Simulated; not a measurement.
# MgB2C2 (Pnnm): Sn_C, q = −1

One charge state (−1) of a substitutional impurity in MgB2C2 (Pnnm), run in a cell of 80 host atoms with 1 C taken out and 1 Sn put in.

Calculated with an electronic-structure code; plane-wave PAW DFT, PBEsol; relaxation and single points of a defect supercell at fixed charge in a uniform background.

**1. Starting point**

The cell holds 80 atoms: 16 Mg, 32 B, 31 C and 1 Sn. Cell: a = 8.529 Å, b = 8.529 Å, c = 11.064 Å, α = 90.0°, β = 90.0°, γ = 65.6°. It derives from MgB2C2 (space group Pnnm). Nearest the centre at fractional (0.497, 0.282, 0.625): Sn55 at 0.00 Å, B45 at 1.57 Å, B72 at 1.59 Å, B52 at 1.59 Å, Mg64 at 2.33 Å, Mg44 at 2.33 Å, Mg42 at 2.39 Å, C78 at 2.72 Å. The cell carries charge −1.

As a file:

```xyz
80
Lattice="4.6170 7.1710 0.0000 -4.6170 7.1710 0.0000 0.0000 0.0000 11.0636" Properties=species:S:1:pos:R:3 pbc="T T T"
Mg   -2.3085    3.5855    1.3829
Mg    2.3085    3.5855    1.3829
Mg    0.0000    0.0000    0.0000
Mg    0.0000    7.1710    0.0000
B    -0.5350    5.2320    1.3829
B    -0.5350   12.4030    1.3829
B     0.5350    1.9390    1.3829
B     0.5350    9.1100    1.3829
B    -1.7735    8.8175    0.0000
B     2.8435    8.8175    0.0000
B    -2.8435    5.5245    0.0000
B     1.7735    5.5245    0.0000
C    -0.9958    1.5835    1.3829
C    -0.9958    8.7545    1.3829
C     0.9958    5.5875    1.3829
C     0.9958   12.7585    1.3829
C    -1.3128    5.1690    0.0000
C     3.3043    5.1690    0.0000
C    -3.3043    9.1730    0.0000
C     1.3128    9.1730    0.0000
Mg   -2.3085    3.5855    4.1488
Mg    2.3085    3.5855    4.1488
Mg    0.0000    0.0000    2.7659
Mg    0.0000    7.1710    2.7659
B    -0.5350    5.2320    4.1488
B    -0.5350   12.4030    4.1488
B     0.5350    1.9390    4.1488
B     0.5350    9.1100    4.1488
B    -1.7735    8.8175    2.7659
B     2.8435    8.8175    2.7659
B    -2.8435    5.5245    2.7659
B     1.7735    5.5245    2.7659
C    -0.9958    1.5835    4.1488
C    -0.9958    8.7545    4.1488
C     0.9958    5.5875    4.1488
C     0.9958   12.7585    4.1488
C    -1.3128    5.1690    2.7659
C     3.3043    5.1690    2.7659
C    -3.3043    9.1730    2.7659
C     1.3128    9.1730    2.7659
Mg   -2.3085    3.5855    6.9147
Mg    2.3085    3.5855    6.9147
Mg    0.0000    0.0000    5.5318
Mg    0.0000    7.1710    5.5318
B    -0.5350    5.2320    6.9147
B    -0.5350   12.4030    6.9147
B     0.5350    1.9390    6.9147
B     0.5350    9.1100    6.9147
B    -1.7735    8.8175    5.5318
B     2.8435    8.8175    5.5318
B    -2.8435    5.5245    5.5318
B     1.7735    5.5245    5.5318
C    -0.9958    1.5835    6.9147
C    -0.9958    8.7545    6.9147
Sn    0.9958    5.5875    6.9147
C     0.9958   12.7585    6.9147
C    -1.3128    5.1690    5.5318
C     3.3043    5.1690    5.5318
C    -3.3043    9.1730    5.5318
C     1.3128    9.1730    5.5318
Mg   -2.3085    3.5855    9.6806
Mg    2.3085    3.5855    9.6806
Mg    0.0000    0.0000    8.2977
Mg    0.0000    7.1710    8.2977
B    -0.5350    5.2320    9.6806
B    -0.5350   12.4030    9.6806
B     0.5350    1.9390    9.6806
B     0.5350    9.1100    9.6806
B    -1.7735    8.8175    8.2977
B     2.8435    8.8175    8.2977
B    -2.8435    5.5245    8.2977
B     1.7735    5.5245    8.2977
C    -0.9958    1.5835    9.6806
C    -0.9958    8.7545    9.6806
C     0.9958    5.5875    9.6806
C     0.9958   12.7585    9.6806
C    -1.3128    5.1690    8.2977
C     3.3043    5.1690    8.2977
C    -3.3043    9.1730    8.2977
C     1.3128    9.1730    8.2977
```

Screening for the image-charge correction: ε∞ = (10.49, 6.47, 9.37), ε0 = (15.98, 10.31, 13.23), computed on the host (DFPT, PBEsol).

The cell's shortest repeat is 8.5 Å.

Spin is on, and the cell's moment is fixed at 1 μB.

**2. Relaxing the atoms, PBEsol**

The atoms start from small random displacements, which break the site symmetry. Forces are taken at one point at (¼, ¼, ¼). The cell holds 1 electron more than the neutral one, with a uniform background that keeps it neutral on the whole. The electron count is odd, so at least one spin is unpaired; this run locks the moment at 1 μB.

qm1_M1.relax/input.yaml

```yaml
crystal:
  lattice:
    - [4.61704894, 7.17101119, 0.0]
    - [-4.61704894, 7.17101119, 0.0]
    - [0.0, 0.0, 2.76589616]
  atoms:
    - { symbol: Mg, position: [0.0, 0.5, 0.5] }
    - { symbol: Mg, position: [0.5, 0.0, 0.5] }
    - { symbol: Mg, position: [0.0, 0.0, 0.0] }
    - { symbol: Mg, position: [0.5, 0.5, 0.0] }
    - { symbol: B, position: [0.30686491, 0.42274144, 0.5] }
    - { symbol: B, position: [0.80686491, 0.92274144, 0.5] }
    - { symbol: B, position: [0.19313509, 0.07725856, 0.5] }
    - { symbol: B, position: [0.69313509, 0.57725856, 0.5] }
    - { symbol: B, position: [0.42274144, 0.80686491, 0.0] }
    - { symbol: B, position: [0.92274144, 0.30686491, 0.0] }
    - { symbol: B, position: [0.07725856, 0.69313509, 0.0] }
    - { symbol: B, position: [0.57725856, 0.19313509, 0.0] }
    - { symbol: C, position: [0.00257364, 0.21824658, 0.5] }
    - { symbol: C, position: [0.50257364, 0.71824658, 0.5] }
    - { symbol: C, position: [0.49742636, 0.28175342, 0.5] }
    - { symbol: C, position: [0.99742636, 0.78175342, 0.5] }
    - { symbol: C, position: [0.21824658, 0.50257364, 0.0] }
    - { symbol: C, position: [0.71824658, 0.00257364, 0.0] }
    - { symbol: C, position: [0.28175342, 0.99742636, 0.0] }
    - { symbol: C, position: [0.78175342, 0.49742636, 0.0] }
  supercell: [1, 1, 4]
  defects: [{ substitution: { at: 54, symbol: Sn } }]
total_charge: -1
basis:
  ecutwfc: 420
  xc_grid: 2
hamiltonian:
  xc: pbesol
kpoints:
  mp_grid: { grid: [1, 1, 1], shift: [0.25, 0.25, 0.25] }
magnetization:
  spin_polarized: true
  initial_magnetization: 1
  spin_locking: { lock_magnetization: hard }
scf:
  occupations: { method: fixed }
  max_iter: 80
output:
  forces: true
  charged_corrections:
    epsilon: [10.49, 6.47, 9.37]
    static_epsilon: [15.98, 10.31, 13.23]
relax:
  f_tol: 0.02
  max_steps: 80
  random_displacement: { seed: 2794 }
checkpoint:
  write: "../qm1_M1.relax.run"
  compress: false
  write_wavefunctions: true
  write_every: 100000
```

The run is started by

```
> dft run input.yaml --threads 2 --pin off --max-ram 3768MiB --backend cpu --events-out ev --progress --plain --runs-dir out
```

Numbers of over 12 decimals in the logs are rounded to 6 here.

Log:

```text
[... repeated set-up lines and file paths are left out, and long positions are rounded to six places ...]
Engine: dft, aarch64-unknown-linux-gnu
Pseudopotentials: kind: paw
Pseudopotential: Mg, paw, valence charge 10, recommended cutoff 420 eV (normal), Mg.paw
Pseudopotential: B, paw, valence charge 3, recommended cutoff 420 eV (normal), B.paw
Pseudopotential: C, paw, valence charge 4, recommended cutoff 420 eV (normal), C.paw
Pseudopotential: Sn, paw, valence charge 14, recommended cutoff 420 eV (normal), Sn.paw
Functional definition: PBEsol
  exchange = pbesol_x
  correlation = pbesol_c
Crystal: 80 atoms, lattice volume = 732.606 Å³
Basis set: ecut = 420 eV, 14317 PW (Γ), exchange–correlation on 120×120×150 points (8 copies of the dense FFT grid, shifted against one another)
Bands: 278, of which v1, the nominal top of the filled ones, is band 198 counted from 1 (197 counted from 0)
Symmetry: 1 space group operations
k-points: 1
Non-local potential: Mg, projectors of the file, l = 0: 3, l = 1: 2, l = 2: 1
Non-local potential: B, projectors of the file, l = 0: 2, l = 1: 2, l = 2: 1
Non-local potential: C, projectors of the file, l = 0: 2, l = 1: 2, l = 2: 1
Non-local potential: Sn, projectors of the file, l = 0: 2, l = 1: 2, l = 2: 2, l = 3: 2
PAW form: soft (Blöchl's): semilocal exchange-correlation on the pseudo side does not see the compensation charge
PAW frozen core: Mg, regenerated for the run's functional, and the local potential with it (the file was generated under x = pbe(κ = 0.804, μ = 0.219515), c = pbe(β = 0.066725))
PAW frozen core: B, regenerated for the run's functional, and the local potential with it (the file was generated under x = pbe(κ = 0.804, μ = 0.219515), c = pbe(β = 0.066725))
PAW frozen core: C, regenerated for the run's functional, and the local potential with it (the file was generated under x = pbe(κ = 0.804, μ = 0.219515), c = pbe(β = 0.066725))
PAW frozen core: Sn, regenerated for the run's functional, and the local potential with it (the file was generated under x = pbe(κ = 0.804, μ = 0.219515), c = pbe(β = 0.066725))
PAW one-centre angular grid: Mg, 110 points (default); XC on 64 Gauss nodes
PAW one-centre angular grid: B, 110 points (default); XC on 64 Gauss nodes
PAW one-centre angular grid: C, 110 points (default); XC on 64 Gauss nodes
PAW one-centre angular grid: Sn, 590 points (default); XC on 64 Gauss nodes
Initial density: superposition of atomic densities (chi_scale 0.1, normalization cell, long waves kept (reshape's long-wave potential 0.15 eV rms))
Starting moments: Σ|m| = 1 μB on 80 of 80 sites
Initial wavefunctions: pseudopotential atomic-orbital guess
Functional: x = pbesol(κ = 0.804, μ = 0.123457), c = pbesol(β = 0.046)
SCF iter   1: F=—  HF=-49087.870845 eV  |F-HF|=—  |Δ(HF+E_count)|=         —  Δρ=5.55e-2 (↑5.52e-2 ↓5.55e-2)  dr2=1.14e2  dr2_m=4.54e-2  M=1.000 μB ∫|m|=1.003 μB  β_m=0.30  ethr=3.10e-3  ⟨swp⟩=5.0  Hψ=2038  notcnv=0  defer=150
preconditioner: auto → Resta (q_TF=auto, 2.461 Å⁻¹)  ε∞=3.8  [insulator: Δε(μ)=0.164 eV  Ē_g=13.202 eV  n_scr=194 (ndim 8)  ℏωp=22.0 eV  f_vac=0.000  ε∞_Penn≈3.8]
spin=Collinear: Resta preconditioning applied to the charge; magnetization (m = ρ↑ − ρ↓) channel mixes plain (no charge-response kernel on spin).
SCF iter   2: F=—  HF=-49065.778864 eV  |F-HF|=—  |Δ(HF+E_count)|=    2.21e1  Δρ=3.60e-2 (↑3.53e-2 ↓3.60e-2)  dr2=4.64e1  dr2_m=1.28e-2  M=1.000 μB ∫|m|=1.010 μB  β_m=0.55  ethr=3.10e-3  ⟨swp⟩=3.0  Hψ=851  notcnv=0  defer=148
SCF iter   3: F=—  HF=-49049.717060 eV  |F-HF|=—  |Δ(HF+E_count)|=    1.61e1  Δρ=7.80e-3 (↑7.80e-3 ↓7.14e-3)  dr2=2.97e0  dr2_m=1.05e-2  M=1.000 μB ∫|m|=1.086 μB  β_m=0.59  ethr=3.10e-3  ⟨swp⟩=4.0  Hψ=718  notcnv=0  defer=156
SCF iter   4: F=—  HF=-49049.099822 eV  |F-HF|=—  |Δ(HF+E_count)|=   6.17e-1  Δρ=2.68e-3 (↑2.68e-3 ↓2.56e-3)  dr2=3.59e-1  dr2_m=1.37e-3  M=1.000 μB ∫|m|=1.135 μB  β_m=0.64  ethr=7.52e-4  ⟨swp⟩=3.0  Hψ=738  notcnv=0  defer=156
SCF iter   5: F=—  HF=-49049.060407 eV  |F-HF|=—  |Δ(HF+E_count)|=   3.94e-2  Δρ=1.10e-3 (↑1.10e-3 ↓1.09e-3)  dr2=6.25e-2  dr2_m=1.69e-4  M=1.000 μB ∫|m|=1.149 μB  β_m=0.75  ethr=9.09e-5  ⟨swp⟩=3.5  Hψ=582  notcnv=0  defer=157
SCF iter   6: F=—  HF=-49049.062489 eV  |F-HF|=—  |Δ(HF+E_count)|=   2.08e-3  Δρ=4.59e-4 (↑4.59e-4 ↓4.19e-4)  dr2=1.70e-2  dr2_m=3.27e-5  M=1.000 μB ∫|m|=1.165 μB  β_m=0.72  ethr=1.58e-5  ⟨swp⟩=3.5  Hψ=728  notcnv=0  defer=157
SCF iter   7: F=—  HF=-49049.062254 eV  |F-HF|=—  |Δ(HF+E_count)|=   2.36e-4  Δρ=1.58e-4 (↑1.58e-4 ↓1.57e-4)  dr2=8.42e-4  dr2_m=3.37e-6  M=1.000 μB ∫|m|=1.172 μB  β_m=0.84  ethr=4.31e-6  ⟨swp⟩=3.0  Hψ=709  notcnv=0  defer=157
SCF iter   8: F=—  HF=-49049.062631 eV  |F-HF|=—  |Δ(HF+E_count)|=   3.77e-4  Δρ=6.46e-5 (↑6.46e-5 ↓5.84e-5)  dr2=2.80e-4  dr2_m=8.69e-7  M=1.000 μB ∫|m|=1.174 μB  β_m=0.78  ethr=2.13e-7  ⟨swp⟩=2.5  Hψ=725  notcnv=0  defer=156
SCF iter   9: F=—  HF=-49049.062628 eV  |F-HF|=—  |Δ(HF+E_count)|=   2.58e-6  Δρ=1.68e-5 (↑1.68e-5 ↓1.56e-5)  dr2=1.77e-5  dr2_m=7.64e-8  M=1.000 μB ∫|m|=1.175 μB  β_m=0.77  ethr=7.09e-8  ⟨swp⟩=3.0  Hψ=629  notcnv=0  defer=156
SCF iter  10: F=-49049.062630 eV  HF=-49049.062630 eV  |F-HF|=7.14e-7  |Δ(HF+E_count)|=   2.08e-6  Δρ=6.70e-6 (↑6.70e-6 ↓6.00e-6)  dr2=2.11e-6  dr2_m=1.57e-8  M=1.000 μB ∫|m|=1.175 μB  ethr=2.53e-9  ⟨swp⟩=4.5  Hψ=1294  notcnv=0
SCF 1 converged in 10 iterations: F = -49049.062630 eV  dr2 = 2.11e-6
  greatest PAW one-centre occupation: 1.000 electrons in one spin orbital (limit 2), on the Mg atom at site 43 (counted from 0), in its partial waves of l = 0
relax step   1: F+E_penalty+E_count = -49049.06262961 eV  Δ(F+E_penalty+E_count) = +0.000e0 eV  max|allowed force component| = 2.717e1 eV/Å  Δτ_max = 0.0000 Å  (10 SCF iters, dr2 threshold 1.00e-5 eV, accepted)
[... the SCF cycles and remarks between the steps are left out from here to the last step ...]
relax step   2: F+E_penalty+E_count = -49062.22873811 eV  Δ(F+E_penalty+E_count) = -1.317e1 eV  max|allowed force component| = 1.089e1 eV/Å  Δτ_max = 0.1996 Å  (6 SCF iters, dr2 threshold 1.00e-4 eV, accepted)
relax step   3: F+E_penalty+E_count = -49068.05118239 eV  Δ(F+E_penalty+E_count) = -5.822e0 eV  max|allowed force component| = 2.128e0 eV/Å  Δτ_max = 0.1968 Å  (6 SCF iters, dr2 threshold 1.00e-4 eV, accepted)
relax step   4: F+E_penalty+E_count = -49068.74435027 eV  Δ(F+E_penalty+E_count) = -6.932e-1 eV  max|allowed force component| = 1.408e0 eV/Å  Δτ_max = 0.2000 Å  (5 SCF iters, dr2 threshold 1.00e-4 eV, accepted)
[...]
relax step   9: F+E_penalty+E_count = -49070.22846536 eV  Δ(F+E_penalty+E_count) = -6.310e-2 eV  max|allowed force component| = 5.557e-1 eV/Å  Δτ_max = 0.2000 Å  (5 SCF iters, dr2 threshold 5.70e-5 eV, accepted)
relax step  10: F+E_penalty+E_count = -49070.25786820 eV  Δ(F+E_penalty+E_count) = -2.940e-2 eV  max|allowed force component| = 2.260e-1 eV/Å  Δτ_max = 0.0666 Å  (5 SCF iters, dr2 threshold 1.00e-4 eV, accepted)
relax step  11: F+E_penalty+E_count = -49070.17577282 eV  Δ(F+E_penalty+E_count) = +8.210e-2 eV  max|allowed force component| = 4.109e-1 eV/Å  Δτ_max = 0.2000 Å  (7 SCF iters, dr2 threshold 8.45e-6 eV, rejected (line search))
relax step  12: F+E_penalty+E_count = -49070.27233853 eV  Δ(F+E_penalty+E_count) = -1.447e-2 eV  max|allowed force component| = 4.241e-2 eV/Å  Δτ_max = 0.0401 Å  (9 SCF iters, accepted)
relax step  13: F+E_penalty+E_count = -49070.27103570 eV  Δ(F+E_penalty+E_count) = +1.303e-3 eV  max|allowed force component| = 1.154e-1 eV/Å  Δτ_max = 0.0539 Å  (8 SCF iters, rejected (line search))
SCF iter   1: F=—  HF=-49070.276744 eV  |F-HF|=—  |Δ(HF+E_count)|=         —  Δρ=7.25e-4 (↑7.08e-4 ↓7.25e-4)  dr2=1.13e-2  dr2_m=9.52e-6  M=1.000 μB ∫|m|=1.169 μB  β_m=0.30  ethr=2.81e-5  ⟨swp⟩=6.0  Hψ=969  notcnv=0  defer=157
SCF iter   2: F=—  HF=-49070.275022 eV  |F-HF|=—  |Δ(HF+E_count)|=   1.72e-3  Δρ=5.12e-4 (↑4.99e-4 ↓5.12e-4)  dr2=5.08e-3  dr2_m=4.71e-6  M=1.000 μB ∫|m|=1.169 μB  β_m=0.62  ethr=2.86e-6  ⟨swp⟩=1.0  Hψ=572  notcnv=0  defer=157
SCF iter   3: F=—  HF=-49070.273767 eV  |F-HF|=—  |Δ(HF+E_count)|=   1.26e-3  Δρ=6.16e-5 (↑6.16e-5 ↓6.16e-5)  dr2=7.53e-5  dr2_m=2.31e-7  M=1.000 μB ∫|m|=1.169 μB  β_m=0.66  ethr=1.29e-6  ⟨swp⟩=2.0  Hψ=749  notcnv=0  defer=155
SCF iter   4: F=—  HF=-49070.273776 eV  |F-HF|=—  |Δ(HF+E_count)|=   9.14e-6  Δρ=2.03e-5 (↑2.03e-5 ↓1.98e-5)  dr2=1.09e-5  dr2_m=5.69e-8  M=1.000 μB ∫|m|=1.169 μB  β_m=0.75  ethr=1.91e-8  ⟨swp⟩=2.0  Hψ=747  notcnv=0  defer=148
SCF iter   5: F=—  HF=-49070.273777 eV  |F-HF|=—  |Δ(HF+E_count)|=   8.94e-7  Δρ=5.93e-6 (↑5.93e-6 ↓5.45e-6)  dr2=2.65e-6  dr2_m=8.89e-9  M=1.000 μB ∫|m|=1.169 μB  β_m=0.73  ethr=2.76e-9  ⟨swp⟩=2.0  Hψ=747  notcnv=0  defer=148
SCF iter   6: F=—  HF=-49070.273777 eV  |F-HF|=—  |Δ(HF+E_count)|=   1.33e-7  Δρ=2.04e-6 (↑2.04e-6 ↓1.90e-6)  dr2=1.90e-7  dr2_m=1.60e-9  M=1.000 μB ∫|m|=1.169 μB  β_m=0.79  ethr=6.72e-10  ⟨swp⟩=2.0  Hψ=545  notcnv=0  defer=148
SCF iter   7: F=-49070.273777 eV  HF=-49070.273777 eV  |F-HF|=3.92e-9  |Δ(HF+E_count)|=   1.47e-8  Δρ=7.27e-7 (↑7.27e-7 ↓7.14e-7)  dr2=2.10e-8  dr2_m=2.02e-10  M=1.000 μB ∫|m|=1.169 μB  ethr=2.53e-11  ⟨swp⟩=3.0  Hψ=1344  notcnv=0
SCF 14 converged in 7 iterations: F = -49070.273777 eV  dr2 = 2.10e-8
relax step  14: F+E_penalty+E_count = -49070.27377665 eV  Δ(F+E_penalty+E_count) = -1.438e-3 eV  max|allowed force component| = 1.272e-2 eV/Å  Δτ_max = 0.0223 Å  (7 SCF iters, accepted)
NSCF: frozen V_eff on 1 k-points
the band table was solved once a step of the walk had ended and its energy, with any forces and stress, was formed, with the checks that follow a solve (2574 applications of the Hamiltonian). They found nothing against the state; [...]
SCF converged after 7 iterations
Stability checked in part: among states of this total moment the steps that led to this state did not find it unstable. No probe was made; neither looks for a lower state of another moment (fixed_total_moment; see scf.lower_state_search)
Magnetization: 1.0000 μB (198.0000 up, 197.0000 down)
Absolute magnetization: 1.1704 μB (∫|ρ↑−ρ↓|, with the PAW one-centre terms)
Spin contamination: 0.0016 ħ² per cell (⟨S²⟩ above its minimum at these occupations)
Per-site moments (μB) at R_I (Å): [(0.00148095, 0.954777), (0.00224099, 0.957723), (0.00236064, 0.958708), [... 77 left out ...]
Free energy (F): -49070.273777 eV
Harris-Foulkes:  -49070.273777 eV  (|F-HF|=3.92e-9)
Internal energy: -49070.273777 eV  (E = F + TS)
E sigma→0 (E₀):  -49070.273777 eV
Fermi energy:    9.628878 (↑ 9.628878, ↓ 8.716205) eV
--- Per-component energies (eV) ---
  E_band       = -4815.395994
  E_kinetic    = 5834.974722
  E_local      = -30414.929290  (includes V_loc(G=0)·N_el)
  E_nonlocal   = 2718.767794
  E_hartree    = 10957.351538
  E_xc         = -3386.194587
  E_vxc        = -3810.869761  (∫ρ·V_xc dr)
  E_paw        = -13925.514407  (= ΣΔE_a)
  E_vpaw       = -1058.041241  (= ΣTr[D̂ρ^β])
  E_aug_tail   = 0.000118  (compensation charges beyond the density's cutoff)
  E_ewald      = -20857.081167
  E_core_change = 2.351502  (= ΣΔE_core)
  E_smearing   = -0.000000  (= −TS)
  E_closure    = -0.000000  (closes the sum)
  E_deformation_potential = -17.035987  (in the stress; not in F)
  Σ components = -49070.273777   (vs F -49070.273777, Δ=0.00e0)
--- Forces (eV/Å), atoms counted from 1 ---
  atom   1  Mg    -0.00208299    -0.00258668    -0.00112248
  atom   2  Mg    -0.00107423    -0.00080954     0.00157613
  [... 39 atoms left out ...]
  atom  42  Mg     0.00052555     0.00026152    -0.00128814
  [... 1 atom left out ...]
  atom  44  Mg    -0.00010822     0.00064633    -0.00208444
  atom  45  B      0.00245149     0.00227810    -0.00161651
  [... 6 atoms left out ...]
  atom  52  B     -0.00232311    -0.00104831     0.00241396
  [... 2 atoms left out ...]
  atom  55  Sn     0.01114746    -0.01094927     0.00875240
  [... 1 atom left out ...]
  atom  57  C     -0.00152735     0.00169388    -0.00112272
  [... 6 atoms left out ...]
  atom  64  Mg    -0.00330672     0.00199721     0.00305109
  [... 7 atoms left out ...]
  atom  72  B      0.00206997     0.00348707    -0.01271865
  [... 4 atoms left out ...]
  atom  77  C     -0.00272958     0.00359261    -0.00139052
  atom  78  C     -0.00245574     0.00675202     0.00098260
  [... 2 atoms left out ...]
  max |Σ_I F_I| component: 1.46e-5 eV/Å
--- Charged-cell corrections in eV (Makov–Payne, q = -1.000 e, ε = [15.980, 10.310, 13.230]) ---
  F (periodic)     = -49070.273777  (uncorrected; the corrections below are reported, never added to it)
  E_corr1          = +0.170678  (monopole, q²α_M/2ε̄L, of the cell on which ε is isotropic)
  F Makov-Payne    = -49070.103099  (F + E_corr1; no measured alignment; for a localised charge, not one spread in a band: unchecked)
  no potential alignment in this run, which stands beside a crystal: run the host's input off dft write-host-input, and read the two finished runs by dft place-levels (neither reads a slab, a wire or a sheet, whose cell leaves a vacuum)
--- Band table (eV) ---
  k-point 0 ↑: bands = ["-66.6173", "-66.5892", "-66.5756", "-66.5622", [... 270 left out ...] "17.5885", "17.6417", "17.7073", "17.8182"]
  k-point 0 ↓: bands = ["-66.6165", "-66.5874", "-66.5749", "-66.5616", [... 270 left out ...] "17.6148", "17.6753", "17.7414", "17.8426"]
--- Relaxed structure (14 steps of the walk, 12 accepted, 0 SCFs on fresh bases) ---
  F+E_penalty+E_count = -49070.27377665 eV   max|allowed force component| = 1.272e-2 eV/Å
  atoms:
    - { symbol: Mg, position: [-0.001673, 0.497821, 0.125217] }
    - { symbol: Mg, position: [0.502023, -0.009703, 0.125851] }
    [... 39 atoms left out ...]
    - { symbol: Mg, position: [0.486996, 0.036821, 0.625083] }
    [... 1 atom left out ...]
    - { symbol: Mg, position: [0.426647, 0.572694, 0.492679] }
    - { symbol: B, position: [0.307945, 0.410698, 0.625981] }
    [... 6 atoms left out ...]
    - { symbol: B, position: [0.614053, 0.173294, 0.475998] }
    [... 2 atoms left out ...]
    - { symbol: Sn, position: [0.616912, 0.318402, 0.630283] }
    [... 1 atom left out ...]
    - { symbol: C, position: [0.222478, 0.485233, 0.500023] }
    [... 6 atoms left out ...]
    - { symbol: Mg, position: [0.410760, 0.583847, 0.755738] }
    [... 7 atoms left out ...]
    - { symbol: B, position: [0.612108, 0.169027, 0.778789] }
    [... 4 atoms left out ...]
    - { symbol: C, position: [0.219409, 0.482934, 0.751795] }
    - { symbol: C, position: [0.727077, -0.023348, 0.753506] }
    [... 2 atoms left out ...]
```

Run time: 7.7 min. Hardware: 2 threads of Arm Neoverse V1, shared host; peak memory 2.4 GiB.

Relaxation path:

| step | energy less that of the first step (eV) | largest force component (eV/Å) |
| --- | --- | --- |
| 1 | 0.0000 | 27.1683 |
| 2 | -13.1661 | 10.8915 |
| 3 | -18.9886 | 2.1279 |
| 4 | -19.6817 | 1.4077 |
| 5 | -20.1242 | 0.8963 |
| 6 | -20.4906 | 0.6310 |
| 7 | -20.8360 | 0.4765 |
| 8 | -21.1027 | 0.3372 |
| 9 | -21.1658 | 0.5557 |
| 10 | -21.1952 | 0.2260 |
| 11 | -21.1131 | 0.4109 |
| 12 | -21.2097 | 0.0424 |
| 13 | -21.2084 | 0.1154 |
| 14 | -21.2111 | 0.0127 |

Relaxation steps 11, 13 were tried and not accepted.

The atoms that moved most (Å, from the sites as typed, ahead of the random displacement, the mean shift of all atoms taken out):

| atom | dx | dy | dz | length |
| --- | --- | --- | --- | --- |
| Sn55 | 0.379 | 1.115 | 0.056 | 1.179 |
| Mg64 | -0.802 | -0.044 | 0.061 | 0.806 |
| Mg44 | -0.677 | -0.010 | -0.084 | 0.683 |
| B72 | 0.269 | 0.072 | 0.316 | 0.421 |
| B52 | 0.258 | 0.117 | -0.268 | 0.390 |
| Mg42 | -0.233 | 0.166 | -0.002 | 0.286 |
| C54 | -0.113 | 0.218 | -0.009 | 0.246 |
| B69 | -0.095 | 0.203 | -0.026 | 0.225 |

The largest force component ends at 0.0127 eV/Å, within the tolerance of 0.02 eV/Å. The energy fell by 21.21 eV, counted from the randomly displaced start.

Neighbours of Sn55 at the end:

| atom | distance (Å) |
| --- | --- |
| B72 | 2.090 |
| B52 | 2.114 |
| B45 | 2.418 |
| Mg44 | 2.596 |
| Mg64 | 2.617 |
| B48 | 2.634 |
| B70 | 2.855 |
| C80 | 2.885 |
| B50 | 2.919 |

(Continued in part 2 of 2.)

[Logs are printed without paths, hosts, clocks, repeated set-up lines and the standing remarks that a program may print on its own settings, such as how far it seeks lower states.]

[Hosts, paths, dates, database ids (printed as entryN), source tags and the programs' standing remarks are cut or masked in the printed files.]

[A defect's name tells the site on which it was built; relaxed atoms can leave that site.]

[For some hosts the program warned that the k-mesh of the response run may be too coarse for force constants and the static dielectric constant; such warnings are not shown here.]
